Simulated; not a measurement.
# Angle-resolved view of monolayer H-MoSe2, part 2 of 4

How far below the vacuum do the levels of monolayer H-MoSe2 lie, and where along the normal do they sit?

From the literature, measured:
- Band energy, valence band apex at Gamma against Fermi level: -2.3 eV (ARPES, He I; about one layer on sapphire(001), Se cap removed; 300 K; relative to the Fermi level, so depends on doping, substrate and possible charging). “Large-area epitaxial growth of MoSe2 via an incandescent molybdenum source”, 2015, arxiv:1509.02694.
- Band energy, STS feature V3 (band 2 along Gamma-K), depth below VBM: 1.1 eV (STS dI/dV peak; MBE ~0.8 ML film on epitaxial bilayer graphene; 5 K; Broadened STS peak covering two flat regions of band 2 (ARPES 1.08 and 1.20 eV)). “Observation of giant bandgap renormalization and excitonic effects in a monolayer transition metal dichalcogenide semiconductor”, 2014, arxiv:1404.2331.
- Work function, local work function difference between wire and hole regions (not absolute): 0.16 eV (field emission resonance spectroscopy with STM; MBE-grown islands on hBN nanomesh on Ru(0001); 77 K; Work function difference approximated from first field emission resonance peak; modulation imposed by underlying hBN/Ru moiré, not an absolute work function). “Band gap renormalization and work function tuning in MoSe2/hBN/Ru(0001) heterostructures”, 2016, arxiv:1609.01777.

DFT, PBEsol, plane-wave PAW, default files, scalar-relativistic.

So far, gap on the k-mesh (eV): step 2 (relaxing the atoms) 1.50.

### Step 3. Bands by layer (continued)

A(k,E), total over k along the path and E. Zero: valence-band maximum.

Ten even steps from '_' (0.04 eV⁻¹) to '@' (4.11 eV⁻¹), each cell a mean:
```
__....::::::::::..______....______..::::--------------::..__
....________....::::::------::::--::....::----------::......
--==--::....__....==##@@@@@@%%++::..::--::..........--====--
::--==++========++**++--::::++****++==::::::----------::::::
....::--==--==++++::..______..::--====++++====--------::....
::::......::::....________________..........________....::::
____________________________________________________________
____________________________________________________________
::::::..________....::::::::::::..______________....::::::::
____..::------======--::::::::------::..::--==++--::....____
______..::--==--::::==++**++==----==++**++--::::--..________
__..::::::::------====--====--==++======--::::::::==::....__
--::....::::..::====**######**==------::..::::::::::==::::--
::::..--::..::----====::::::--++--....::----::::::::::--::::
==++**++----======::__________..==--............::::--==++==
--====--==++++--..______________..--++--::::::::::::----==--
--::....----....____________________::--==::::::........::--
----====------::..______________..::::::::::--::::::::::----
------::..______..::::......::::::..__..::::......::--==----
____________________..........____________..::::::::..______
____________________________________________________________
____________________________________________________________
```
Columns: k along the path (Å⁻¹) from 0 to 3.01; rows upwards: E (eV) from -6.95 to 4.24.

A(k,E), top over k along the path and E. Zero: valence-band maximum.

Ten even steps from '0' (0.01 eV⁻¹) to '9' (1.18 eV⁻¹), each cell a mean:
```
000112210001110001122222321100
000000012223432222111222221000
121100001379997421111000002221
222222234553224544311000001112
000112233210000133332100000000
000001110000000000000000000000
000000000000000000000000000000
000000000000000000000000000000
000000000111111100000000011000
000111233321112222111234210000
000123332233333334433211210000
012321222222322233333222242110
221122112234343212211122224222
221321122321011321112211112322
456533332100000123100011122454
343334420000000002432211122233
321132100000000000133211111123
433322221000000011221333322234
233210001111111110012211123432
000000000001110000000122221000
000000000000000000000000000000
000000000000000000000000000000
```
Columns: k along the path (Å⁻¹) from 0 to 3.01; rows upwards: E (eV) from -6.95 to 4.24.

A(k,E), middle over k along the path and E. Zero: valence-band maximum.

Values in eV⁻¹, 12 rows by 16 columns, each cell a mean:
```
0.25 0.25 0.30 0.30 0.25 0.15 0.19 0.15 0.19 0.28 0.33 0.46 0.51 0.55 0.34 0.26
0.79 0.83 0.53 0.36 0.44 0.78 0.76 0.82 0.64 0.49 0.43 0.34 0.40 0.55 0.87 0.79
0.48 0.67 0.90 0.90 0.69 0.24 0.08 0.12 0.45 0.67 0.85 0.99 0.99 0.86 0.62 0.48
0.29 0.13 0.13 0.14 0.09 0.06 0.05 0.05 0.07 0.09 0.10 0.11 0.12 0.11 0.15 0.29
0.58 0.40 0.17 0.12 0.17 0.26 0.28 0.27 0.21 0.11 0.09 0.10 0.13 0.28 0.47 0.58
0.12 0.27 0.48 0.53 0.41 0.42 0.61 0.52 0.37 0.54 0.69 0.58 0.46 0.28 0.16 0.11
0.20 0.17 0.20 0.32 0.60 0.83 0.94 0.88 0.76 0.57 0.30 0.22 0.21 0.27 0.21 0.20
0.19 0.28 0.27 0.31 0.50 0.59 0.43 0.52 0.57 0.24 0.24 0.27 0.27 0.24 0.27 0.20
0.41 0.36 0.41 0.43 0.26 0.08 0.06 0.06 0.15 0.38 0.36 0.33 0.36 0.37 0.36 0.40
0.22 0.27 0.31 0.34 0.29 0.12 0.07 0.09 0.21 0.34 0.29 0.17 0.15 0.16 0.19 0.21
0.10 0.08 0.07 0.05 0.11 0.28 0.33 0.32 0.20 0.07 0.10 0.17 0.15 0.15 0.13 0.10
0.02 0.02 0.02 0.02 0.02 0.03 0.03 0.03 0.02 0.02 0.02 0.02 0.03 0.02 0.02 0.02
```
Columns: k along the path (Å⁻¹) from 0 to 3.01; rows upwards: E (eV) from -6.95 to 4.24.

Peaks of A(k,E) at the labelled points: for each region the eleven nearest the zero at most, each over 6 % of that point's highest, and the highest may be left out; weight and spread sum the levels within three half widths or 0.3 eV, so near peaks share levels. Peaks of the spectral function, the first 40 of 76 rows:

| point | weight on | E (eV) | A (1/eV) | weight near the peak | rms spread of levels (eV) |
| --- | --- | --- | --- | --- | --- |
| K | total | -5.13 | 1.882 | 2 | 0.274 |
| K | total | -4.59 | 2.06 | 3 | 0.443 |
| K | total | -4.05 | 2.063 | 2 | 0.269 |
| K | total | -3.41 | 2.105 | 2 | 0.231 |
| K | total | -2.97 | 2.033 | 2 | 0.231 |
| K | total | -2.09 | 1.765 | 1 | 0 |
| K | total | 0.01 | 1.672 | 1 | 0 |
| K | total | 1.51 | 1.71 | 1 | 0 |
| K | total | 2.65 | 1.87 | 2 | 0.273 |
| K | total | 3.19 | 1.858 | 2 | 0.273 |
| K | top | -5.13 | 0.472 | 0.56 | 0.272 |
| K | top | -4.59 | 0.63 | 0.842 | 0.427 |
| K | top | -4.05 | 0.583 | 0.6 | 0.268 |
| K | top | -3.41 | 0.54 | 0.622 | 0.223 |
| K | top | -2.97 | 0.729 | 0.622 | 0.223 |
| K | top | -2.11 | 0.459 | 0.257 | 0 |
| K | top | -0.01 | 0.155 | 0.088 | 0 |
| K | top | 1.51 | 0.084 | 0.039 | 0 |
| K | top | 2.65 | 0.399 | 0.338 | 0.252 |
| K | top | 3.17 | 0.221 | 0.338 | 0.252 |
| K | middle | -5.13 | 0.328 | 0.252 | 0.245 |
| K | middle | -4.57 | 0.205 | 0.433 | 0.498 |
| K | middle | -4.05 | 0.379 | 0.251 | 0.24 |
| K | middle | -3.43 | 0.662 | 0.416 | 0.13 |
| K | middle | -2.09 | 0.402 | 0.229 | 0 |
| K | middle | 0.01 | 1.161 | 0.71 | 0 |
| K | middle | 1.51 | 1.049 | 0.624 | 0 |
| K | middle | 2.65 | 0.768 | 1.023 | 0.263 |
| K | middle | 3.19 | 1.138 | 1.023 | 0.263 |
| Γ | total | -5.49 | 1.619 | 1 | 0 |
| Γ | total | -2.19 | 3.7 | 3 | 0.176 |
| Γ | total | -1.87 | 2.664 | 3 | 0.176 |
| Γ | total | -1.17 | 3.529 | 2 | 0 |
| Γ | total | -0.25 | 1.824 | 1 | 0 |
| Γ | total | 2.99 | 4.438 | 4 | 0.14 |
| Γ | total | 3.17 | 4.444 | 4 | 0.14 |
| Γ | top | -5.49 | 0.334 | 0.207 | 0 |
| Γ | top | -1.83 | 0.62 | 0.506 | 0.181 |
| Γ | top | -1.17 | 0.537 | 0.292 | 0 |
| Γ | top | -0.25 | 0.32 | 0.175 | 0 |

The DOS has structure finer than the step of the table below, so its rows give means over 1 eV, whole bins alone (the curve runs from -16.1 to 6.13 eV). Peaks (eV: height): total -12.4: 4.51, -3.8: 5.67, 1.9: 5.22, 2.3: 6.06; Se 4p -4.8: 2.69, -3.8: 3.47, -3.1: 2.97, -1.7: 2.74; Mo 4d -0.7: 2.04, 1.9: 3.53, 2.3: 3.76, 4.0: 1.69; Se 4s -12.4: 3.84; Mo 5s -14.0: 0.215, -13.7: 0.215, -3.8: 0.240, 5.8: 0.382.

* holds the states left over by the projection beside any projected weight of its own. The DOS by E, zero at the valence-band maximum; means over each step; values in states/eV/cell:

| E (eV) | total | Se 4p | Mo 4d | Se 4s | Mo 5s | Mo 5p* |
| --- | --- | --- | --- | --- | --- | --- |
| -15 | 5.6e-4 | 5.9e-6 | 0 | 3.4e-4 | 2.1e-4 | 0 |
| -14 | 0.469 | 0.0133 | 0.00481 | 0.307 | 0.142 | 0.00200 |
| -13 | 1.97 | 0.0652 | 0.123 | 1.65 | 0.117 | 0.0177 |
| -12 | 1.56 | 0.0221 | 0.192 | 1.32 | 0.0121 | 0.00782 |
| -11 | 0 | 0 | 0 | 0 | 0 | 0 |
| -10 | 0 | 0 | 0 | 0 | 0 | 0 |
| -9 | 0 | 0 | 0 | 0 | 0 | 0 |
| -8 | 0 | 0 | 0 | 0 | 0 | 0 |
| -7 | 0 | 0 | 0 | 0 | 0 | 0 |
| -6 | 0.259 | 0.179 | 0.0488 | 0.00651 | 0.0213 | 0.00387 |
| -5 | 2.56 | 1.64 | 0.746 | 0.0518 | 0.0881 | 0.0375 |
| -4 | 2.22 | 1.40 | 0.584 | 0.129 | 0.0774 | 0.0393 |
| -3 | 2.48 | 1.49 | 0.889 | 0.0455 | 0.0212 | 0.0327 |
| -2 | 2.82 | 1.71 | 0.994 | 0.0586 | 0.0104 | 0.0447 |
| -1 | 2.76 | 1.56 | 1.10 | 0.0330 | 0.0186 | 0.0585 |
| 0 | 0.897 | 0.262 | 0.606 | 0.00611 | 0.00710 | 0.0160 |
| 1 | 0.0225 | 0.00419 | 0.0168 | 5.6e-5 | 0.00108 | 3.4e-4 |
| 2 | 3.60 | 1.08 | 2.33 | 0.0523 | 0.0496 | 0.0953 |
| 3 | 2.41 | 1.03 | 1.19 | 0.0669 | 0.00934 | 0.112 |
| 4 | 1.92 | 0.919 | 0.858 | 0.0676 | 8.9e-6 | 0.0742 |
| 5 | 0.424 | 0.0267 | 0.0289 | 0.0131 | 0.0331 | 0.322 |

Sums over each group's atoms; a table of it gives point samples, which can step over narrow peaks. DOS of the group against E, zero at the valence-band maximum; values in states/eV:

| E (eV) | layer 2: Mo 4d | layer 1: Se 4p | layer 3: Se 4p | layer 1: Se 4s | layer 3: Se 4s | layer 2: Mo 5s |
| --- | --- | --- | --- | --- | --- | --- |
| -15 | 0 | 0 | 0 | 0 | 0 | 0 |
| -14 | 0.00439 | 0.00717 | 0.00717 | 0.188 | 0.188 | 0.190 |
| -13 | 0.0872 | 0.0312 | 0.0312 | 0.772 | 0.772 | 0.0948 |
| -12 | 0.0648 | 0.00104 | 0.00104 | 0.181 | 0.181 | 1.7e-4 |
| -11 | 0 | 0 | 0 | 0 | 0 | 0 |
| -10 | 0 | 0 | 0 | 0 | 0 | 0 |
| -9 | 0 | 0 | 0 | 0 | 0 | 0 |
| -8 | 0 | 0 | 0 | 0 | 0 | 0 |
| -7 | 0 | 0 | 0 | 0 | 0 | 0 |
| -6 | 0.00458 | 0.00967 | 0.00967 | 3.0e-4 | 3.0e-4 | 0.00241 |
| -5 | 1.03 | 1.06 | 1.06 | 0.0282 | 0.0282 | 0.124 |
| -4 | 0.445 | 0.547 | 0.547 | 0.0469 | 0.0469 | 0.0527 |
| -3 | 1.35 | 1.30 | 1.30 | 0.0313 | 0.0313 | 0.0217 |
| -2 | 0.889 | 0.687 | 0.687 | 0.0291 | 0.0291 | 0.00351 |
| -1 | 0.759 | 0.766 | 0.766 | 0.00982 | 0.00982 | 0.0185 |
| 0 | 0.285 | 0.0380 | 0.0380 | 2.2e-4 | 2.2e-4 | 0.00269 |
| 1 | 5.5e-5 | 4.4e-6 | 4.4e-6 | 0 | 0 | 4.3e-6 |
| 2 | 2.96 | 0.614 | 0.614 | 0.0166 | 0.0166 | 0.0338 |
| 3 | 1.11 | 0.501 | 0.501 | 0.0263 | 0.0263 | 0.00791 |
| 4 | 1.37 | 0.773 | 0.773 | 0.0427 | 0.0427 | 0 |
| 5 | 0.00830 | 0.00657 | 0.00657 | 0.00781 | 0.00781 | 0.0324 |

This run's widths, added to any smearing of the DOS itself: Gaussian 0.6 eV, Lorentzian 0.2 eV plus 0.08 an eV of depth. Intensity against binding energy, zero at the valence-band maximum; values in % of the maximum within 13 eV:

| binding energy (eV) | 21.2 eV | 150 eV | 1486.7 eV | 5414.7 eV | 5950 eV |
| --- | --- | --- | --- | --- | --- |
| -1.0 | 3.56 | 3.46 | 3.72 | 1.68 | 1.56 |
| -0.5 | 8.01 | 7.48 | 7.98 | 3.14 | 2.88 |
| 0.0 | 34.6 | 31.5 | 33.3 | 11.3 | 10.2 |
| 0.5 | 82.7 | 74.4 | 79.7 | 28.6 | 25.9 |
| 1.0 | 90.9 | 80.2 | 89.3 | 37.1 | 34.0 |
| 1.5 | 98.2 | 86.8 | 98.0 | 43.7 | 40.2 |
| 2.0 | 90.7 | 81.0 | 90.6 | 39.8 | 36.6 |
| 2.5 | 78.8 | 70.1 | 78.1 | 33.3 | 30.5 |
| 3.0 | 86.1 | 77.8 | 86.8 | 39.0 | 35.9 |
| 3.5 | 80.1 | 76.4 | 84.7 | 42.3 | 39.4 |
| 4.0 | 68.9 | 66.5 | 73.7 | 37.7 | 35.2 |
| 4.5 | 62.6 | 57.7 | 64.7 | 31.2 | 28.9 |
| 5.0 | 65.4 | 59.6 | 67.0 | 32.0 | 29.6 |
| 5.5 | 39.3 | 36.6 | 41.1 | 20.4 | 19.0 |
| 6.0 | 16.3 | 16.0 | 17.7 | 9.36 | 8.76 |
| 6.5 | 6.95 | 7.68 | 8.23 | 4.80 | 4.55 |
| 7.0 | 3.91 | 5.16 | 5.31 | 3.52 | 3.38 |
| 7.5 | 2.61 | 4.30 | 4.24 | 3.20 | 3.10 |
| 8.0 | 1.90 | 4.09 | 3.86 | 3.28 | 3.22 |
| 8.5 | 1.46 | 4.29 | 3.90 | 3.67 | 3.62 |
| 9.0 | 1.16 | 4.89 | 4.30 | 4.40 | 4.36 |
| 9.5 | 0.949 | 6.02 | 5.16 | 5.61 | 5.58 |
| 10.0 | 0.793 | 8.02 | 6.75 | 7.68 | 7.66 |
| 10.5 | 0.673 | 11.8 | 9.77 | 11.5 | 11.4 |
| 11.0 | 0.580 | 19.5 | 16.1 | 19.3 | 19.2 |
| 11.5 | - | 37.6 | 30.8 | 37.3 | 37.3 |
| 12.0 | - | 72.7 | 59.3 | 72.2 | 72.2 |
| 12.5 | - | 99.3 | 81.0 | 99.2 | 99.2 |
| 13.0 | - | 86.7 | 70.6 | 87.2 | 87.2 |
| 13.5 | - | 58.2 | 47.4 | 58.8 | 58.9 |
| 14.0 | - | 35.8 | 29.1 | 36.3 | 36.3 |
| 14.5 | - | 21.1 | 17.2 | 21.4 | 21.4 |
| 15.0 | - | 12.5 | 10.2 | 12.6 | 12.6 |
| 15.5 | - | 7.95 | 6.52 | 7.98 | 7.97 |
| 16.0 | - | 5.53 | 4.55 | 5.52 | 5.52 |

Maxima picked by a test of local sharpness, so broad peaks and shoulders can be missing; peaks within 0.45 eV of a curve's cut are left out. Valence peaks, by row:

| photon energy (eV) | binding energy (eV) | height (% of the maximum within 13 eV) | main shell | its share (%) |
| --- | --- | --- | --- | --- |
| 21.2 | 4.85 | 67.93 | Se 4p | 65.87 |
| 21.2 | 3 | 86.27 | Se 4p | 60.93 |
| 21.2 | 1.65 | 100 | Se 4p | 62.72 |
| 21.2 | 0.7998 | 92.24 | Mo 4d | 50.42 |
| 150 | 12.55 | 100 | Se 4s | 93.09 |
| 150 | 4.85 | 61.87 | Se 4p | 56.62 |
| 150 | 3.05 | 78.02 | Se 4p | 53.08 |
| 150 | 1.65 | 88.87 | Se 4p | 55.25 |
| 150 | 0.7998 | 81.94 | Mo 4d | 52.56 |
| 1487 | 12.55 | 81.55 | Se 4s | 91.5 |
| 1487 | 4.85 | 69.55 | Se 4p | 63.6 |
| 1487 | 3.05 | 87.07 | Se 4p | 60.06 |
| 1487 | 1.65 | 100 | Se 4p | 62 |
| 1487 | 0.8498 | 89.87 | Se 4p | 51.97 |
| 5415 | 12.6 | 100 | Se 4s | 97.26 |
| 5415 | 4.85 | 33.03 | Se 4p | 70.58 |
| 5415 | 3.65 | 42.87 | Se 4p | 62.9 |
| 5415 | 1.65 | 44.64 | Se 4p | 73.18 |
| 5950 | 12.6 | 100 | Se 4s | 97.44 |
| 5950 | 4.85 | 30.57 | Se 4p | 70.08 |
| 5950 | 3.65 | 40.04 | Se 4p | 61.91 |
| 5950 | 1.65 | 41.06 | Se 4p | 73.14 |

From the valence-band maximum. Planar mean, electrostatic potential against z:

| z (Å) | planar mean, electrostatic potential (eV) |
| --- | --- |
| 0.0 | 5.40 |
| 0.5 | 5.40 |
| 1.0 | 5.40 |
| 1.5 | 5.40 |
| 2.0 | 5.40 |
| 2.5 | 5.40 |
| 3.0 | 5.40 |
| 3.5 | 5.40 |
| 4.0 | 5.39 |
| 4.5 | 5.39 |
| 5.0 | 5.36 |
| 5.5 | 5.24 |
| 6.0 | 4.71 |
| 6.5 | 2.12 |
| 7.0 | -3.35 |
| 7.5 | -4.66 |
| 8.0 | -5.24 |
| 8.5 | -8.51 |
| 9.0 | -16.4 |
| 9.5 | -12.7 |
| 10.0 | -5.68 |
| 10.5 | -4.92 |
| 11.0 | -4.18 |
| 11.5 | -0.705 |
| 12.0 | 4.04 |
| 12.5 | 5.10 |
| 13.0 | 5.33 |
| 13.5 | 5.38 |
| 14.0 | 5.39 |
| 14.5 | 5.40 |
| 15.0 | 5.40 |
| 15.5 | 5.40 |
| 16.0 | 5.40 |
| 16.5 | 5.40 |
| 17.0 | 5.40 |
| 17.5 | 5.40 |
| 18.0 | 5.40 |

Shapes are the site's partial DOS without matrix elements, which overweights lines from ligand s bands. Table of intensity by emission energy less the core level's binding energy, zero at the valence-band maximum; read off at these points; values in % of the unpolarised maximum:

| emission energy less the core level's binding energy (eV) | Se K-beta valence | Se K-beta valence, E along x | Se K-beta valence, E along y | Se K-beta valence, E along z | Se L3-N1 | Mo L-beta2 |
| --- | --- | --- | --- | --- | --- | --- |
| -16.00 | 2.23 | 2.23 | 2.23 | 2.23 | 11.1 | 2.55 |
| -15.50 | 2.50 | 2.51 | 2.51 | 2.49 | 15.2 | 3.06 |
| -15.00 | 2.85 | 2.86 | 2.86 | 2.81 | 22.0 | 3.78 |
| -14.50 | 3.27 | 3.30 | 3.30 | 3.19 | 32.8 | 4.81 |
| -14.00 | 3.75 | 3.81 | 3.81 | 3.63 | 49.0 | 6.27 |
| -13.50 | 4.27 | 4.35 | 4.35 | 4.10 | 70.4 | 8.23 |
| -13.00 | 4.73 | 4.82 | 4.82 | 4.53 | 92.2 | 10.3 |
| -12.50 | 5.05 | 5.14 | 5.14 | 4.86 | 99.2 | 11.5 |
| -12.00 | 5.26 | 5.33 | 5.33 | 5.11 | 80.3 | 11.0 |
| -11.50 | 5.48 | 5.54 | 5.54 | 5.36 | 52.6 | 9.38 |
| -11.00 | 5.84 | 5.90 | 5.90 | 5.72 | 33.0 | 7.86 |
| -10.50 | 6.40 | 6.47 | 6.47 | 6.26 | 21.7 | 6.94 |
| -10.00 | 7.20 | 7.30 | 7.30 | 7.02 | 15.1 | 6.60 |
| -9.50 | 8.30 | 8.44 | 8.44 | 8.04 | 11.1 | 6.72 |
| -9.00 | 9.79 | 9.98 | 9.98 | 9.40 | 8.52 | 7.25 |
| -8.50 | 11.8 | 12.1 | 12.1 | 11.2 | 6.80 | 8.22 |
| -8.00 | 14.6 | 15.1 | 15.1 | 13.7 | 5.62 | 9.74 |
| -7.50 | 18.6 | 19.3 | 19.3 | 17.1 | 4.83 | 12.1 |
| -7.00 | 24.4 | 25.5 | 25.5 | 22.1 | 4.36 | 15.7 |
| -6.50 | 32.8 | 34.6 | 34.6 | 29.3 | 4.23 | 21.5 |
| -6.00 | 44.6 | 47.1 | 47.1 | 39.6 | 4.60 | 30.5 |
| -5.50 | 58.9 | 61.8 | 61.8 | 53.1 | 5.55 | 43.0 |
| -5.00 | 72.5 | 74.6 | 74.6 | 68.3 | 6.64 | 55.6 |
| -4.50 | 82.9 | 82.6 | 82.6 | 83.4 | 7.78 | 64.5 |
| -4.00 | 90.7 | 87.5 | 87.5 | 97.1 | 9.91 | 72.7 |
| -3.50 | 96.4 | 92.0 | 92.0 | 105 | 10.1 | 81.6 |
| -3.00 | 99.2 | 95.0 | 95.0 | 108 | 7.76 | 89.6 |
| -2.77 | 99.7 | 95.3 | 95.3 | 109 | 6.86 | 92.4 |
| -2.50 | 99.9 | 94.7 | 94.7 | 110 | 6.27 | 94.9 |
| -2.37 | 100.0 | 94.2 | 94.2 | 112 | 6.17 | 95.9 |
| -2.00 | 99.6 | 91.9 | 91.9 | 115 | 6.36 | 98.4 |
| -1.77 | 98.4 | 89.8 | 89.8 | 116 | 6.38 | 99.4 |
| -1.50 | 95.4 | 86.1 | 86.1 | 114 | 5.95 | 99.9 |
| -1.00 | 84.4 | 75.6 | 75.6 | 102 | 4.63 | 99.7 |
| -0.50 | 67.9 | 61.0 | 61.0 | 81.7 | 3.49 | 91.9 |
| 0.00 | 50.3 | 45.5 | 45.5 | 59.8 | 2.28 | 69.0 |
| 0.50 | 35.8 | 32.6 | 32.6 | 42.2 | 1.56 | 44.5 |
| 1.00 | 25.9 | 23.6 | 23.6 | 30.3 | 1.21 | 28.6 |

Shapes are the site's partial DOS without matrix elements, which overweights lines from ligand s bands. Emission peaks, by row:

| line | energy (eV) | height (%) |
| --- | --- | --- |
| Se K-beta valence | -2.35 | 100 |
| Se K-beta valence, E along x | -2.8 | 95.28 |
| Se K-beta valence, E along y | -2.8 | 95.28 |
| Se K-beta valence, E along z | -1.8 | 115.6 |
| Se L3-N1 | -12.6 | 100 |
| Se L3-N1 | -3.75 | 10.55 |
| Mo L-beta2 | -12.4 | 11.59 |
| Mo L-beta2 | -1.25 | 100 |

Table of broadened DOS, unweighted empty DOS by E, zero at the valence-band maximum; read off at these points:

| E (eV) | broadened DOS, unweighted empty DOS (states/eV/cell) |
| --- | --- |
| -0.97 | 0 |
| -0.67 | 0 |
| -0.37 | 0 |
| -0.07 | 0 |
| 0.03 | 0 |
| 0.23 | 0 |
| 0.53 | 1.0e-4 |
| 0.93 | 0.0153 |
| 1.23 | 0.219 |
| 1.53 | 1.25 |
| 1.83 | 3.04 |
| 2.13 | 4.08 |
| 2.23 | 4.19 |
| 2.43 | 4.08 |
| 2.73 | 3.30 |
| 3.03 | 2.38 |
| 3.33 | 1.69 |
| 3.63 | 1.67 |
| 4.03 | 2.23 |
| 4.33 | 1.51 |
| 4.63 | 0.547 |
| 4.93 | 0.350 |
| 5.23 | 0.646 |
| 5.53 | 1.11 |

Recipe: projected DOS times atomic cross section and asymmetry factor (linear light, 0° from the polarisation), occupied states only, Fermi edge at 300 K, a Lorentzian width of 0.2 eV growing by 0.08 eV per eV of binding energy, and a resolution of 0.6 eV. Each atom is damped by exp[−depth/(λ cos θ)], θ = 30° from the normal, λ from the universal curve. Curves are cut 10 eV under the photon energy, above any shell that the free atom's threshold puts out of reach, or at the lower edge of the window: 11.2 eV at 21.2 eV, 16.1 eV at 150 eV, 16.1 eV at 1486.7 eV, 16.1 eV at 5414.7 eV and 16.1 eV at 5950 eV. A star in tables and legends marks shells that hold the states left over by the projection (0.9 % of the filled ones), a stand-in for orbitals that the files don't project on. Matrix elements of the solid and inelastic losses aren't modelled, nor non-dipole terms, which matter above 3 keV.

Run time: 8.5 s on 4 threads of Arm Neoverse V1, shared host (SCF, states at listed k-points and DOS, PBEsol, MoSe2, 3 atoms, k-mesh 12×12×1, cutoff 420 eV).

(Part 2 of 4 ends here.)

[Logs are printed without paths, hosts, clocks, repeated set-up lines and the standing remarks that a program may print on its own settings, such as how far it seeks lower states.]

[Hosts, paths, dates, database ids (printed as entryN), source tags and the programs' standing remarks are cut or masked in the printed files.]

[Maps of the electrostatic potential energy from the program leave out the sawtooth potential of an applied field or a dipole correction, so their vacuum need not be flat; work functions include it.]
